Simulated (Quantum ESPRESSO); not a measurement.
# Li2O (Fm-3m): what a setting does to the phonons, part 5 of 9

Aim: how the phonons of Li2O (Fm-3m) move with one setting, and at what cost.

Quantum ESPRESSO 7.5; DFT LDA, scalar-relativistic, plane waves, PseudoDojo norm-conserving pseudopotentials.

So far. Step 18 (Linear response at Γ, cutoff 105 Ry): The highest optical mode without the LO-TO term lies at 562.9 cm⁻¹, +0.0 from the run before, and the lowest at 481.1 cm⁻¹. Step 19 (The series together: ecutwfc): The loosest runs are far off; in its optical modes the run next to the reference lies 0.02 cm⁻¹ from it. The relaxed cell has a = 4.491 Å (conventional setting).

### 30. Linear response at Γ, k mesh 12×12×12

It starts from a fresh copy of the ground state of step 4.

File ph.in:

```
phonons
&inputph
   prefix = 'x'
   outdir = './tmp'
   fildyn = 's.dyn'
   tr2_ph = 1.0d-18
   epsil = .true.
/
0.000000000000 0.000000000000 0.000000000000
```

Launch:

```sh
$ OMP_NUM_THREADS=1 mpirun -n 4 ph.x -nk 4 -in ph.in > ph.out
```

The program printed:

```text
[banners, grids, parts of the stress and lines that vanish by symmetry left out]
[banner, memory and clock lines left out]
Program PHONON v.7.5

[...]
Exchange-correlation= PW
                           (   1   4   0   0   0   0   0)
[...]
kinetic-energy cut-off    =      84.0000  Ry
     charge density cut-off    =     336.0000  Ry
     convergence threshold     =      1.0E-18
[...]
Exchange-correlation= PW
                           (   1   4   0   0   0   0   0)
[...]
q = (   0.0000000   0.0000000   0.0000000 )
     49 Sym.Ops. (with q -> -q+G )
     G cutoff =  306.5009  (  16049 G-vectors)     FFT grid: ( 36, 36, 36)
     number of k points=    72
[...]
Mode symmetry, O_h (m-3m)  point group:
[...]
Dielectric constant
[...]
End of electric fields calculation
          Dielectric constant in cartesian axis
          (       2.897449219      -0.000000000      -0.000000000 )
[...]
Effective charges Sum: Mean:        0.00007
[...]
Effective charges (d Force / dE) in cartesian axis with asr applied:
           atom    1  Li    Mean Z*:        0.88894
[...]
atom    2  Li    Mean Z*:        0.88894
[...]
atom    3  O     Mean Z*:       -1.77788
[...]
q = (    0.000000000   0.000000000   0.000000000 )
[...]
freq (    1) =       0.074879 [THz] =       2.497685 [cm-1]
     freq (    2) =       0.074879 [THz] =       2.497685 [cm-1]
     freq (    3) =       0.074879 [THz] =       2.497685 [cm-1]
     freq (    4) =      14.423261 [THz] =     481.108212 [cm-1]
     freq (    5) =      14.423261 [THz] =     481.108212 [cm-1]
     freq (    6) =      14.423261 [THz] =     481.108212 [cm-1]
     freq (    7) =      16.873934 [THz] =     562.853848 [cm-1]
     freq (    8) =      16.873934 [THz] =     562.853848 [cm-1]
     freq (    9) =      16.873934 [THz] =     562.853848 [cm-1]
[...]
Mode symmetry, O_h (m-3m)  point group:
     freq (   1-   3) =          2.5  [cm-1]   --> T_1u G_15  G_4- I
     freq (   4-   6) =        481.1  [cm-1]   --> T_1u G_15  G_4- I
     freq (   7-   9) =        562.9  [cm-1]   --> T_2g G_25' G_5+ R
```

It took 97 s on 4 MPI ranks of Intel Xeon at 2.70GHz, shared host; 6.4 min of CPU time.

The highest optical mode without the LO-TO term lies at 562.9 cm⁻¹, -0.0 from the run before, and the lowest at 481.1 cm⁻¹.

### 31. Self-consistent run for the response, k mesh 16×16×16

File scf.in:

```
&control
   calculation = 'scf'
   prefix = 'x'
   outdir = './tmp'
   pseudo_dir = './pseudo'
   tprnfor = .true.
   tstress = .true.
/
&system
   ibrav = 0
   nat = 3
   ntyp = 2
   ecutwfc = 84.0
   occupations = 'fixed'
   nbnd = 8
/
&electrons
   conv_thr = 1.0d-12
   mixing_beta = 0.7
   electron_maxstep = 100
/
ATOMIC_SPECIES
 Li      6.9400  Li.upf
 O      15.9990  O.upf
CELL_PARAMETERS angstrom
    -2.245495710    0.000000000    2.245495710
     0.000000000    2.245495710    2.245495710
    -2.245495710    2.245495710    0.000000000
ATOMIC_POSITIONS crystal
 Li     0.750000000   0.750000000   0.750000000
 Li     0.250000000   0.250000000   0.250000000
 O      0.000000000   0.000000000   0.000000000
K_POINTS automatic
 16 16 16 0 0 0
```

Launch:

```sh
$ OMP_NUM_THREADS=1 mpirun -n 4 pw.x -nk 4 -in scf.in > scf.out
```

The program printed:

```text
[banners, grids, parts of the stress and lines that vanish by symmetry left out]
[banner, memory and clock lines left out]
Program PWSCF v.7.5

[...]
kinetic-energy cutoff     =      84.0000  Ry
     charge density cutoff     =     336.0000  Ry
     scf convergence threshold =      1.0E-12
[...]
Exchange-correlation= SLA  PW   NOGX NOGC
                           (   1   4   0   0   0   0   0)
[...]
48 Sym. Ops., with inversion, found
[...]
number of k points=   145
[...]
End of self-consistent calculation
[...]
highest occupied, lowest unoccupied level (ev):     3.0200    8.0040
!    total energy              =     -61.75405767 Ry
[...]
convergence has been achieved in  13 iterations
[...]
atom    1 type  1   force =     0.00000000   -0.00000000    0.00000000
     atom    2 type  1   force =    -0.00000000    0.00000000   -0.00000000
     atom    3 type  2   force =     0.00000000    0.00000000    0.00000000
     Total force =     0.000000     Total SCF correction =     0.000000
[...]
total   stress  (Ry/bohr**3)                   (kbar)     P=       -0.25
[...]
XML data file, charge density, pseudopotentials, collected wavefunctions
```

Wall time 15 s (4 MPI ranks).

### 32. Linear response at Γ, k mesh 16×16×16

It starts from a fresh copy of the ground state of step 31.

ph.in is that of step 30.

Launch:

```sh
$ OMP_NUM_THREADS=1 mpirun -n 4 ph.x -nk 4 -in ph.in > ph.out
```

The program printed:

```text
[banners, grids, parts of the stress and lines that vanish by symmetry left out]
[banner, memory and clock lines left out]
Program PHONON v.7.5

[...]
Exchange-correlation= PW
                           (   1   4   0   0   0   0   0)
[...]
kinetic-energy cut-off    =      84.0000  Ry
     charge density cut-off    =     336.0000  Ry
     convergence threshold     =      1.0E-18
[...]
Exchange-correlation= PW
                           (   1   4   0   0   0   0   0)
[...]
q = (   0.0000000   0.0000000   0.0000000 )
     49 Sym.Ops. (with q -> -q+G )
     G cutoff =  306.5009  (  16049 G-vectors)     FFT grid: ( 36, 36, 36)
     number of k points=   145
[...]
Mode symmetry, O_h (m-3m)  point group:
[...]
Dielectric constant
[...]
End of electric fields calculation
          Dielectric constant in cartesian axis
          (       2.897627409       0.000000000       0.000000000 )
[...]
Effective charges Sum: Mean:       -0.00001
[...]
Effective charges (d Force / dE) in cartesian axis with asr applied:
           atom    1  Li    Mean Z*:        0.88895
[...]
atom    2  Li    Mean Z*:        0.88895
[...]
atom    3  O     Mean Z*:       -1.77791
[...]
q = (    0.000000000   0.000000000   0.000000000 )
[...]
freq (    1) =       0.081123 [THz] =       2.705970 [cm-1]
     freq (    2) =       0.081123 [THz] =       2.705970 [cm-1]
     freq (    3) =       0.081123 [THz] =       2.705970 [cm-1]
     freq (    4) =      14.423286 [THz] =     481.109048 [cm-1]
     freq (    5) =      14.423286 [THz] =     481.109048 [cm-1]
     freq (    6) =      14.423286 [THz] =     481.109048 [cm-1]
     freq (    7) =      16.873920 [THz] =     562.853395 [cm-1]
     freq (    8) =      16.873920 [THz] =     562.853395 [cm-1]
     freq (    9) =      16.873920 [THz] =     562.853395 [cm-1]
[...]
Mode symmetry, O_h (m-3m)  point group:
     freq (   1-   3) =          2.7  [cm-1]   --> T_1u G_15  G_4- I
     freq (   4-   6) =        481.1  [cm-1]   --> T_1u G_15  G_4- I
     freq (   7-   9) =        562.9  [cm-1]   --> T_2g G_25' G_5+ R
```

Elapsed: 3.4 min, on 4 MPI ranks.

The highest optical mode without the LO-TO term lies at 562.9 cm⁻¹, +0.0 from the run before, and the lowest at 481.1 cm⁻¹.

### 33. The series together: k divisions

No sum rule. Series, by row:

| k divisions (longest) | mode 1 (cm⁻¹) | mode 2 (cm⁻¹) | mode 3 (cm⁻¹) | mode 4 (cm⁻¹) | mode 5 (cm⁻¹) | mode 6 (cm⁻¹) | mode 7 (cm⁻¹) | mode 8 (cm⁻¹) | mode 9 (cm⁻¹) | mean ε∞ | pressure (GPa) | CPU time (s) |
| --- | --- | --- | --- | --- | --- | --- | --- | --- | --- | --- | --- | --- |
| 2 | 2.27 | 2.27 | 2.27 | 392.5 | 392.5 | 392.5 | 568.5 | 568.5 | 568.5 | 4.243 | 3.18 | 46.7 |
| 3 | 1.44 | 1.44 | 1.44 | 472.8 | 472.8 | 472.8 | 564.5 | 564.5 | 564.5 | 3.064 | 0.11 | 45.8 |
| 4 | 3.05 | 3.05 | 3.05 | 480 | 480 | 480 | 563.2 | 563.2 | 563.2 | 2.94 | -0.01 | 70.8 |
| 6 | 1.51 | 1.51 | 1.51 | 481.1 | 481.1 | 481.1 | 562.9 | 562.9 | 562.9 | 2.898 | -0.02 | 97.2 |
| 8 | 0.41 | 0.41 | 0.41 | 481.1 | 481.1 | 481.1 | 562.9 | 562.9 | 562.9 | 2.897 | -0.03 | 190.8 |
| 12 | 2.5 | 2.5 | 2.5 | 481.1 | 481.1 | 481.1 | 562.9 | 562.9 | 562.9 | 2.897 | -0.03 | 410.1 |
| 16 | 2.71 | 2.71 | 2.71 | 481.1 | 481.1 | 481.1 | 562.9 | 562.9 | 562.9 | 2.898 | -0.03 | 877.9 |

Shifts of the modes along the series. Table of frequency less that of the tightest run by k divisions:

| k divisions | optical mode 1 (cm⁻¹) | optical mode 4 (cm⁻¹) |
| --- | --- | --- |
| 2.00 | -88.6 | 5.64 |
| 3.00 | -8.34 | 1.7 |
| 4.00 | -1.12 | 0.37 |
| 6.00 | -0.03 | 0.02 |
| 8.00 | -0.01 | 0.01 |
| 12.00 | 0 | 0 |
| 16.00 | 0 | 0 |

The loosest runs are far off; in its optical modes the run next to the reference lies 0.00 cm⁻¹ from it.

### 34. Ground state, ecutrho 336 Ry

scf.in: that of step 31 with these lines changed.

```diff
@@ -33,2 +33,2 @@
 K_POINTS automatic
- 16 16 16 0 0 0
+ 12 12 12 0 0 0
```

Launch:

```sh
$ OMP_NUM_THREADS=1 mpirun -n 4 pw.x -nk 4 -in scf.in > scf.out
```

The program printed:

```text
[banners, grids, parts of the stress and lines that vanish by symmetry left out]
[banner, memory and clock lines left out]
Program PWSCF v.7.5

[...]
kinetic-energy cutoff     =      84.0000  Ry
     charge density cutoff     =     336.0000  Ry
     scf convergence threshold =      1.0E-12
[...]
Exchange-correlation= SLA  PW   NOGX NOGC
                           (   1   4   0   0   0   0   0)
[...]
48 Sym. Ops., with inversion, found
[...]
number of k points=    72
[...]
End of self-consistent calculation
[...]
highest occupied, lowest unoccupied level (ev):     3.0200    8.0040
!    total energy              =     -61.75405769 Ry
[...]
convergence has been achieved in  13 iterations
[...]
atom    1 type  1   force =    -0.00000000   -0.00000000    0.00000000
     atom    2 type  1   force =     0.00000000    0.00000000   -0.00000000
     atom    3 type  2   force =     0.00000000   -0.00000000   -0.00000000
     Total force =     0.000000     Total SCF correction =     0.000000
[...]
total   stress  (Ry/bohr**3)                   (kbar)     P=       -0.25
[...]
XML data file, charge density, pseudopotentials, collected wavefunctions
```

Wall time 7.4 s (4 MPI ranks); 28 s of CPU time.

### 35. Linear response at Γ, ecutrho 336 Ry

The density cutoff sets the real-space grid. Four times the wave cutoff is exact for the density of norm-conserving files; finer grids help exchange and correlation, core corrections and augmentation charges.

It starts from a fresh copy of the ground state of step 34.

ph.in is that of step 32.

Launch:

```sh
$ OMP_NUM_THREADS=1 mpirun -n 4 ph.x -nk 4 -in ph.in > ph.out
```

The program printed:

```text
[banners, grids, parts of the stress and lines that vanish by symmetry left out]
[banner, memory and clock lines left out]
Program PHONON v.7.5

[...]
Exchange-correlation= PW
                           (   1   4   0   0   0   0   0)
[...]
kinetic-energy cut-off    =      84.0000  Ry
     charge density cut-off    =     336.0000  Ry
     convergence threshold     =      1.0E-18
[...]
Exchange-correlation= PW
                           (   1   4   0   0   0   0   0)
[...]
q = (   0.0000000   0.0000000   0.0000000 )
     49 Sym.Ops. (with q -> -q+G )
     G cutoff =  306.5009  (  16049 G-vectors)     FFT grid: ( 36, 36, 36)
     number of k points=    72
[...]
Mode symmetry, O_h (m-3m)  point group:
[...]
Dielectric constant
[...]
End of electric fields calculation
          Dielectric constant in cartesian axis
          (       2.897449249       0.000000000      -0.000000000 )
[...]
Effective charges Sum: Mean:        0.00007
[...]
Effective charges (d Force / dE) in cartesian axis with asr applied:
           atom    1  Li    Mean Z*:        0.88894
[...]
atom    2  Li    Mean Z*:        0.88894
[...]
atom    3  O     Mean Z*:       -1.77788
[...]
q = (    0.000000000   0.000000000   0.000000000 )
[...]
freq (    1) =       0.074421 [THz] =       2.482412 [cm-1]
     freq (    2) =       0.074421 [THz] =       2.482412 [cm-1]
     freq (    3) =       0.074421 [THz] =       2.482412 [cm-1]
     freq (    4) =      14.423259 [THz] =     481.108149 [cm-1]
     freq (    5) =      14.423259 [THz] =     481.108149 [cm-1]
     freq (    6) =      14.423259 [THz] =     481.108149 [cm-1]
     freq (    7) =      16.873935 [THz] =     562.853883 [cm-1]
     freq (    8) =      16.873935 [THz] =     562.853883 [cm-1]
     freq (    9) =      16.873935 [THz] =     562.853883 [cm-1]
[...]
Mode symmetry, O_h (m-3m)  point group:
     freq (   1-   3) =          2.5  [cm-1]   --> T_1u G_15  G_4- I
     freq (   4-   6) =        481.1  [cm-1]   --> T_1u G_15  G_4- I
     freq (   7-   9) =        562.9  [cm-1]   --> T_2g G_25' G_5+ R
```

Wall time 1.8 min (4 MPI ranks).

The highest optical mode without the LO-TO term lies at 562.9 cm⁻¹, and the lowest at 481.1 cm⁻¹.

### 36. Ground state, ecutrho 504 Ry

scf.in: that of step 34 with these lines changed.

```diff
@@ -13,2 +13,3 @@
    ecutwfc = 84.0
+   ecutrho = 504.0
    occupations = 'fixed'
```

Launch:

```sh
$ OMP_NUM_THREADS=1 mpirun -n 4 pw.x -nk 4 -in scf.in > scf.out
```

The program printed:

```text
[banners, grids, parts of the stress and lines that vanish by symmetry left out]
[banner, memory and clock lines left out]
Program PWSCF v.7.5

[...]
kinetic-energy cutoff     =      84.0000  Ry
     charge density cutoff     =     504.0000  Ry
     scf convergence threshold =      1.0E-12
[...]
Exchange-correlation= SLA  PW   NOGX NOGC
                           (   1   4   0   0   0   0   0)
[...]
48 Sym. Ops., with inversion, found
[...]
number of k points=    72
[...]
End of self-consistent calculation
[...]
highest occupied, lowest unoccupied level (ev):     3.0200    8.0040
!    total energy              =     -61.75405768 Ry
[...]
convergence has been achieved in  13 iterations
[...]
atom    1 type  1   force =    -0.00000000    0.00000000   -0.00000000
     atom    2 type  1   force =     0.00000000   -0.00000000    0.00000000
     atom    3 type  2   force =     0.00000000    0.00000000    0.00000000
     Total force =     0.000000     Total SCF correction =     0.000000
[...]
total   stress  (Ry/bohr**3)                   (kbar)     P=       -0.25
[...]
XML data file, charge density, pseudopotentials, collected wavefunctions
```

Elapsed: 11 s, on 4 MPI ranks; 42 s of CPU time.

### 37. Zone-centre response, ecutrho 504 Ry

It starts from a fresh copy of the ground state of step 36.

ph.in is that of step 35.

Launch:

```sh
$ OMP_NUM_THREADS=1 mpirun -n 4 ph.x -nk 4 -in ph.in > ph.out
```

The program printed:

```text
[banners, grids, parts of the stress and lines that vanish by symmetry left out]
[banner, memory and clock lines left out]
Program PHONON v.7.5

[...]
Exchange-correlation= PW
                           (   1   4   0   0   0   0   0)
[...]
kinetic-energy cut-off    =      84.0000  Ry
     charge density cut-off    =     504.0000  Ry
     convergence threshold     =      1.0E-18
[...]
Exchange-correlation= PW
                           (   1   4   0   0   0   0   0)
[...]
q = (   0.0000000   0.0000000   0.0000000 )
     49 Sym.Ops. (with q -> -q+G )
     G cutoff =  459.7513  (  29123 G-vectors)     FFT grid: ( 45, 45, 45)
     G cutoff =  306.5009  (  16049 G-vectors)  smooth grid: ( 36, 36, 36)
     number of k points=    72
[...]
Mode symmetry, O_h (m-3m)  point group:
[...]
Dielectric constant
[...]
End of electric fields calculation
          Dielectric constant in cartesian axis
[...]
Effective charges Sum: Mean:        0.00007
[...]
Effective charges (d Force / dE) in cartesian axis with asr applied:
           atom    1  Li    Mean Z*:        0.88894
[...]
atom    2  Li    Mean Z*:        0.88894
[...]
atom    3  O     Mean Z*:       -1.77788
[...]
q = (    0.000000000   0.000000000   0.000000000 )
[...]
freq (    1) =       0.066097 [THz] =       2.204772 [cm-1]
     freq (    2) =       0.066097 [THz] =       2.204772 [cm-1]
     freq (    3) =       0.066097 [THz] =       2.204772 [cm-1]
     freq (    4) =      14.423225 [THz] =     481.106987 [cm-1]
     freq (    5) =      14.423225 [THz] =     481.106987 [cm-1]
     freq (    6) =      14.423225 [THz] =     481.106987 [cm-1]
     freq (    7) =      16.873935 [THz] =     562.853886 [cm-1]
     freq (    8) =      16.873935 [THz] =     562.853886 [cm-1]
     freq (    9) =      16.873935 [THz] =     562.853886 [cm-1]
[...]
Mode symmetry, O_h (m-3m)  point group:
     freq (   1-   3) =          2.2  [cm-1]   --> T_1u G_15  G_4- I
     freq (   4-   6) =        481.1  [cm-1]   --> T_1u G_15  G_4- I
     freq (   7-   9) =        562.9  [cm-1]   --> T_2g G_25' G_5+ R
```

Elapsed: 2.5 min, on 4 MPI ranks; 9.9 min of CPU time.

The highest optical mode without the LO-TO term lies at 562.9 cm⁻¹, +0.0 from the run before, and the lowest at 481.1 cm⁻¹.

### 38. Self-consistent run for the response, ecutrho 672 Ry

scf.in: that of step 36 with these lines changed.

```diff
@@ -13,3 +13,3 @@
    ecutwfc = 84.0
-   ecutrho = 504.0
+   ecutrho = 672.0
    occupations = 'fixed'
```

Launch:

```sh
$ OMP_NUM_THREADS=1 mpirun -n 4 pw.x -nk 4 -in scf.in > scf.out
```

The program printed:

```text
[banners, grids, parts of the stress and lines that vanish by symmetry left out]
[banner, memory and clock lines left out]
Program PWSCF v.7.5

[...]
kinetic-energy cutoff     =      84.0000  Ry
     charge density cutoff     =     672.0000  Ry
     scf convergence threshold =      1.0E-12
[...]
Exchange-correlation= SLA  PW   NOGX NOGC
                           (   1   4   0   0   0   0   0)
[...]
48 Sym. Ops., with inversion, found
[...]
number of k points=    72
[...]
End of self-consistent calculation
[...]
highest occupied, lowest unoccupied level (ev):     3.0200    8.0040
!    total energy              =     -61.75405768 Ry
[...]
convergence has been achieved in  13 iterations
[...]
atom    1 type  1   force =     0.00000000    0.00000000   -0.00000000
     atom    2 type  1   force =     0.00000000    0.00000000    0.00000000
     atom    3 type  2   force =    -0.00000000   -0.00000000   -0.00000000
     Total force =     0.000000     Total SCF correction =     0.000000
[...]
total   stress  (Ry/bohr**3)                   (kbar)     P=       -0.25
[...]
XML data file, charge density, pseudopotentials, collected wavefunctions
```

Wall time 11 s (4 MPI ranks).

### 39. Zone-centre response, ecutrho 672 Ry

It starts from a fresh copy of the ground state of step 38.

ph.in is that of step 37.

Launch:

```sh
$ OMP_NUM_THREADS=1 mpirun -n 4 ph.x -nk 4 -in ph.in > ph.out
```

The program printed:

```text
[banners, grids, parts of the stress and lines that vanish by symmetry left out]
[banner, memory and clock lines left out]
Program PHONON v.7.5

[...]
Exchange-correlation= PW
                           (   1   4   0   0   0   0   0)
[...]
kinetic-energy cut-off    =      84.0000  Ry
     charge density cut-off    =     672.0000  Ry
     convergence threshold     =      1.0E-18
[...]
Exchange-correlation= PW
                           (   1   4   0   0   0   0   0)
[...]
q = (   0.0000000   0.0000000   0.0000000 )
     49 Sym.Ops. (with q -> -q+G )
     G cutoff =  613.0018  (  44975 G-vectors)     FFT grid: ( 50, 50, 50)
     G cutoff =  306.5009  (  16049 G-vectors)  smooth grid: ( 36, 36, 36)
     number of k points=    72
[...]
Mode symmetry, O_h (m-3m)  point group:
[...]
Dielectric constant
[...]
End of electric fields calculation
          Dielectric constant in cartesian axis
[...]
Effective charges Sum: Mean:        0.00007
[...]
Effective charges (d Force / dE) in cartesian axis with asr applied:
           atom    1  Li    Mean Z*:        0.88894
[...]
atom    2  Li    Mean Z*:        0.88894
[...]
atom    3  O     Mean Z*:       -1.77788
[...]
q = (    0.000000000   0.000000000   0.000000000 )
[...]
freq (    1) =       0.066604 [THz] =       2.221680 [cm-1]
     freq (    2) =       0.066604 [THz] =       2.221680 [cm-1]
     freq (    3) =       0.066604 [THz] =       2.221680 [cm-1]
     freq (    4) =      14.423226 [THz] =     481.107048 [cm-1]
     freq (    5) =      14.423226 [THz] =     481.107048 [cm-1]
     freq (    6) =      14.423226 [THz] =     481.107048 [cm-1]
     freq (    7) =      16.873934 [THz] =     562.853845 [cm-1]
     freq (    8) =      16.873934 [THz] =     562.853845 [cm-1]
     freq (    9) =      16.873934 [THz] =     562.853845 [cm-1]
[...]
Mode symmetry, O_h (m-3m)  point group:
     freq (   1-   3) =          2.2  [cm-1]   --> T_1u G_15  G_4- I
     freq (   4-   6) =        481.1  [cm-1]   --> T_1u G_15  G_4- I
     freq (   7-   9) =        562.9  [cm-1]   --> T_2g G_25' G_5+ R
```

It took 2.6 min on 4 MPI ranks.

The highest optical mode without the LO-TO term lies at 562.9 cm⁻¹, +0.0 from the run before, and the lowest at 481.1 cm⁻¹.

[end of part 5 of 9]

[Host names and launcher messages were left out of these logs when they were recorded.]

[Logs are printed without paths, hosts, clocks, repeated set-up lines and the standing remarks that a program may print on its own settings, such as how far it seeks lower states.]

[Hosts, paths, dates, database ids (printed as entryN), source tags and the programs' standing remarks are cut or masked in the printed files.]
